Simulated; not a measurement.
# SrTaNO2: complex band structure, part 2 of 2

Wanted: the complex bands of SrTaNO2 across its gap.

PBE DFT, plane waves, PAW files (the session's first sound run).

So far, gap on path (eV): step 2 (the bulk crystal and its band edges) 0.802.

## Step 5: Decaying states in the gap, plane (100)

Level of this step: PBE DFT, plane waves, PAW files; complex bands by layer matching along the plane's normal.

The same for the (100) plane, at (0, 0), (0.0651, 0) and (0, -0.5), to see how the decay depends on direction.

Contents of input.yaml:

```yaml
crystal:
  lattice:
    - [4.097852, 0.0, 0.0]
    - [0.0, 4.075672, 0.0]
    - [0.0, 0.0, 4.055456]
  atoms:
    - { symbol: Sr, position: [0.0, 0.995542, 0.0] }
    - { symbol: Ta, position: [0.5, 0.488679, 0.5] }
    - { symbol: "N", position: [0.0, 0.518857, 0.5] }
    - { symbol: O, position: [0.5, 0.495157, 0.0] }
    - { symbol: O, position: [0.5, 0.001764, 0.5] }
kpoints:
  mp_grid: { grid: [6, 6, 6] }
scf:
  occupations: { method: fixed }
hamiltonian:
  xc: pbe
output:
  eigenvalues: true
  transmission:
    leads: [[0, 0]]
    kpoints: [[0.0, 0.0], [0.0651, 0.0], [0.0, -0.5]]
    e_range: [-1.0, 1.8]
    de: 0.05
```

Command:

```console
> dft run input.yaml --threads 2 --pin off --max-ram 4096MiB --backend cpu --events-out ev --progress --plain --runs-dir out
```

Numbers of over 12 decimals in the logs are rounded to 6 here.

What it wrote:

```text
[...]
Crystal: 5 atoms, lattice volume = 67.732 Å³
Basis set: ecut = 420 eV, 1357 PW (Γ)
Bands: 25, of which v1, the nominal top of the filled ones, is band 20 counted from 1 (19 counted from 0)
Symmetry: 4 space group operations
[...]
k-points: 64 of 216 (time reversal used)
[...]
SCF iter   1: F=—  HF=-15002.061028 eV  |F-HF|=—  |Δ(HF+E_count)|=         —  Δρ=4.00e-3  dr2=1.41e-2  ethr=1.77e-3  ⟨swp⟩=4.8  Hψ=7252  notcnv=0  defer=141
[...]
SCF iter   7: F=-15002.060149 eV  HF=-15002.060149 eV  |F-HF|=7.56e-9  |Δ(HF+E_count)|=   1.60e-7  Δρ=6.12e-6  dr2=3.25e-8  ethr=2.50e-10  ⟨swp⟩=9.4  Hψ=7479  notcnv=0
SCF 1 converged in 7 iterations: F = -15002.060149 eV  dr2 = 3.25e-8
[...]
transmission: 8 of 24 steps passed
transmission: 16 of 24 steps passed
transmission: 24 of 24 steps passed
SCF converged after 7 iterations
Free energy (F): -15002.060149 eV
[...]
Internal energy: -15002.060149 eV  (E = F + TS)
E sigma→0 (E₀):  -15002.060149 eV
Fermi energy:    11.281461 eV
[...]
--- Band table (eV; the first three rows and the last of 64) ---
  k-point 0: bands = [... 16 lower, 8.7180, 11.0366, 11.0760, 11.1137, 12.1119, 12.2142, 12.7092, 14.8946, ... 1 higher]
  k-point 1: bands = [... 16 lower, 8.4080, 10.6031, 10.8676, 11.0179, 12.6640, 12.8232, 13.0554, 15.3347, ... 1 higher]
  k-point 2: bands = [... 16 lower, 7.8953, 9.9523, 10.6039, 10.9765, 12.8378, 14.1048, 14.2933, 16.1709, ... 1 higher]
  k-point 63: bands = [... 16 lower, 6.8232, 9.3969, 11.2231, 11.2263, 16.1199, 16.2955, 16.3015, 16.7090, ... 1 higher]
--- Transmission ---
  basis      : 145 plane waves across, 8 finite elements along
  points     : 3, as listed
[...]
crystal 0  : Sr1O2Ta1N1, at the sites [0, 0], period 4.0555 Å: whole cells are its period
[...]
channels       : 0.000000e0 a spin
[...]
slowest decay  : 0.1498 /Å at (0.0651, 0.0000)
```

It took 91 s on 2 threads of Arm Neoverse N1, shared host; peak memory 0.45 GiB; 91 s of CPU time.

Numbers from this step:

```yaml
gap_on_the_k_mesh: 0.8305 eV
decay_constant_at_the_filling_level_zone_centre: 0.1727 Å⁻¹
decay_constant_at_the_filling_level_slowest_listed_point: 0.1498 Å⁻¹
```

K parallel (0, 0); values up to 1.5 1/Å, a degenerate pair printed once or twice; energies at which all values exceed this have no row. Table of Im kz of the slowest decaying states by energy, zero at the highest filled level on the SCF mesh:

| energy (eV) | decay 1 (Å⁻¹) | decay 2 (Å⁻¹) | decay 3 (Å⁻¹) | decay 4 (Å⁻¹) |
| --- | --- | --- | --- | --- |
| -1.00 | 0.292 | 0.335 | 0.376 | 0.530 |
| -0.90 | 0.247 | 0.296 | 0.387 | 0.532 |
| -0.80 | 0.0800 | 0.299 | 0.404 | 0.534 |
| -0.65 | 0.304 | 0.487 | 0.536 | 0.618 |
| -0.55 | 0.308 | 0.509 | 0.536 | 0.763 |
| -0.45 | 0.313 | 0.453 | 0.537 | 0.772 |
| -0.35 | 0.319 | 0.341 | 0.537 | 0.765 |
| -0.20 | 0.0334 | 0.0770 | 0.333 | 0.536 |
| -0.10 | 0.128 | 0.128 | 0.346 | 0.535 |
| 0.00 | 0.158 | 0.166 | 0.346 | 0.376 |
| 0.10 | 0.174 | 0.180 | 0.343 | 0.408 |
| 0.25 | 0.182 | 0.185 | 0.347 | 0.445 |
| 0.35 | 0.177 | 0.187 | 0.351 | 0.466 |
| 0.45 | 0.168 | 0.171 | 0.199 | 0.356 |
| 0.55 | 0.145 | 0.154 | 0.216 | 0.360 |
| 0.70 | 0.0996 | 0.126 | 0.231 | 0.366 |
| 0.80 | 0.0485 | 0.0978 | 0.238 | 0.369 |
| 0.90 | 0.0498 | 0.244 | 0.373 | 0.513 |
| 1.00 | 0.249 | 0.375 | 0.508 | 0.562 |
| 1.15 | 0.254 | 0.379 | 0.469 | 0.500 |
| 1.25 | 0.257 | 0.369 | 0.380 | 0.495 |
| 1.35 | 0.228 | 0.259 | 0.382 | 0.490 |
| 1.45 | 0.260 | 0.382 | 0.484 | 0.588 |
| 1.60 | 0.262 | 0.383 | 0.475 | 0.584 |
| 1.70 | 0.219 | 0.262 | 0.382 | 0.468 |
| 1.80 | 0.262 | 0.324 | 0.381 | 0.462 |

K parallel (0, 0). The Re kz of states that move upwards by energy, zero at the highest filled level on the SCF mesh:

| energy (eV) | channel 1 (Å⁻¹) | channel 2 (Å⁻¹) | channel 3 (Å⁻¹) |
| --- | --- | --- | --- |
| -1.00 | -0.376 | - | - |
| -0.85 | -0.320 | - | - |
| -0.75 | -0.624 | -0.284 | - |
| -0.60 | -0.430 | -0.229 | - |
| -0.45 | -0.290 | -0.168 | - |
| -0.35 | -0.199 | -0.119 | - |
| -0.20 | -0.113 | - | - |
| -0.05 | - | - | - |
| 0.00 | - | - | - |
| 0.05 | - | - | - |
| 0.20 | - | - | - |
| 0.35 | - | - | - |
| 0.45 | - | - | - |
| 0.60 | - | - | - |
| 0.75 | - | - | - |
| 0.85 | 0.0396 | - | - |
| 1.00 | 0.0739 | 0.118 | - |
| 1.15 | 0.140 | 0.165 | - |
| 1.25 | 0.179 | 0.191 | - |
| 1.40 | 0.227 | 0.276 | - |
| 1.55 | 0.188 | 0.260 | 0.505 |
| 1.65 | 0.225 | 0.281 | - |
| 1.80 | 0.265 | 0.311 | - |

K parallel (0.0651, 0); values up to 1.5 1/Å, a degenerate pair printed once or twice; energies at which all values exceed this have no row. Table of Im kz of the slowest decaying states by energy, zero at the highest filled level on the SCF mesh:

| energy (eV) | decay 1 (Å⁻¹) | decay 2 (Å⁻¹) | decay 3 (Å⁻¹) | decay 4 (Å⁻¹) |
| --- | --- | --- | --- | --- |
| -1.00 | 0.303 | 0.386 | 0.529 | 0.799 |
| -0.85 | 0.307 | 0.497 | 0.750 | 0.795 |
| -0.70 | 0.306 | 0.586 | 0.622 | 0.707 |
| -0.60 | 0.119 | 0.305 | 0.581 | 0.584 |
| -0.45 | 0.153 | 0.305 | 0.546 | 0.572 |
| -0.30 | 0.180 | 0.299 | 0.318 | 0.567 |
| -0.15 | 0.212 | 0.299 | 0.348 | 0.562 |
| 0.00 | 0.0300 | 0.219 | 0.306 | 0.392 |
| 0.10 | 0.138 | 0.222 | 0.312 | 0.423 |
| 0.25 | 0.159 | 0.229 | 0.320 | 0.467 |
| 0.40 | 0.150 | 0.233 | 0.328 | 0.511 |
| 0.55 | 0.126 | 0.231 | 0.336 | 0.536 |
| 0.70 | 0.0832 | 0.225 | 0.343 | 0.551 |
| 0.80 | 0.0111 | 0.219 | 0.348 | 0.574 |
| 0.95 | 0.205 | 0.354 | 0.541 | 0.584 |
| 1.10 | 0.183 | 0.359 | 0.530 | 0.551 |
| 1.25 | 0.0315 | 0.226 | 0.361 | 0.507 |
| 1.40 | 0.221 | 0.296 | 0.377 | 0.512 |
| 1.50 | 0.256 | 0.373 | 0.505 | 0.579 |
| 1.65 | 0.256 | 0.373 | 0.495 | 0.578 |
| 1.80 | 0.248 | 0.258 | 0.373 | 0.484 |

K parallel (0.0651, 0). Table of Re kz of states that move upwards by energy, zero at the highest filled level on the SCF mesh:

| energy (eV) | channel 1 (Å⁻¹) | channel 2 (Å⁻¹) | channel 3 (Å⁻¹) |
| --- | --- | --- | --- |
| -1.00 | -0.599 | -0.365 | - |
| -0.85 | -0.397 | -0.253 | - |
| -0.75 | -0.320 | -0.149 | - |
| -0.60 | -0.224 | - | - |
| -0.45 | -0.0717 | - | - |
| -0.35 | - | - | - |
| -0.20 | -0.325 | - | - |
| -0.05 | -0.121 | - | - |
| 0.00 | - | - | - |
| 0.05 | - | - | - |
| 0.20 | - | - | - |
| 0.35 | - | - | - |
| 0.45 | - | - | - |
| 0.60 | - | - | - |
| 0.75 | - | - | - |
| 0.85 | 0.0593 | - | - |
| 1.00 | 0.124 | - | - |
| 1.15 | 0.169 | - | - |
| 1.25 | 0.196 | - | - |
| 1.40 | 0.156 | 0.236 | - |
| 1.55 | 0.137 | 0.249 | 0.368 |
| 1.65 | 0.195 | 0.275 | 0.545 |
| 1.80 | 0.244 | 0.308 | - |

K parallel (0, -0.5); values up to 1.5 1/Å, a degenerate pair printed once or twice; energies at which all values exceed this have no row. Table of Im kz of the slowest decaying states by energy, zero at the highest filled level on the SCF mesh:

| energy (eV) | decay 1 (Å⁻¹) | decay 2 (Å⁻¹) | decay 3 (Å⁻¹) | decay 4 (Å⁻¹) |
| --- | --- | --- | --- | --- |
| -1.000 | 0.277 | 0.569 | 0.590 | 0.758 |
| -0.800 | 0.0644 | 0.578 | 0.702 | 0.724 |
| -0.600 | 0.166 | 0.233 | 0.411 | 0.583 |
| -0.400 | 0.222 | 0.312 | 0.425 | 0.525 |
| -0.200 | 0.249 | 0.367 | 0.586 | 0.594 |
| 0.000 | 0.0103 | 0.266 | 0.409 | 0.585 |
| 0.200 | 0.156 | 0.278 | 0.444 | 0.582 |
| 0.400 | 0.178 | 0.287 | 0.473 | 0.578 |
| 0.600 | 0.175 | 0.293 | 0.498 | 0.572 |
| 0.800 | 0.157 | 0.298 | 0.520 | 0.565 |
| 1.000 | 0.121 | 0.302 | 0.539 | 0.556 |
| 1.200 | 0.0444 | 0.304 | 0.546 | 0.556 |
| 1.400 | 0.305 | 0.535 | 0.572 | 0.723 |
| 1.600 | 0.306 | 0.522 | 0.585 | 0.717 |
| 1.800 | 0.306 | 0.507 | 0.597 | 0.710 |

At the listed wavevectors the last open channel is at -0.05 eV and the next at +0.85 eV on the grid. At +0.40 eV, the grid energy nearest the filling level (the middle of the gap on the SCF mesh), the slowest state at the listed wavevectors decays with κ = 0.150 Å⁻¹, its amplitude falling by e over 6.7 Å; the first such run, plane (001), gave 0.166 Å⁻¹.

## Step 6: Summary of results

| Quantity | Value |
| --- | --- |
| band gap | 0.802 eV |
| least decay constant at mid-gap, normal to (001) | 0.166 Å⁻¹ |
| least decay constant at mid-gap, normal to (100) | 0.150 Å⁻¹ |
| least decay constant on a mesh, normal to (001) | 0.166 Å⁻¹ |

In words: With PBE, the slowest decay at the wavevectors tried is κ = 0.150 Å⁻¹, normal to (100). Through such a film the transmission near mid-gap falls as exp(−2κd), a factor of ten every 7.7 Å. The directions tried decay at nearly the same rate. A free electron under a barrier of half the gap would need a mass of 0.21 mₑ to decay at this rate. The slowest decay isn't at the zone centre. A semilocal functional narrows gaps, so real decay constants are likely larger.

[Logs are printed without paths, hosts, clocks, repeated set-up lines and the standing remarks that a program may print on its own settings, such as how far it seeks lower states.]

[Hosts, paths, dates, database ids (printed as entryN), source tags and the programs' standing remarks are cut or masked in the printed files.]
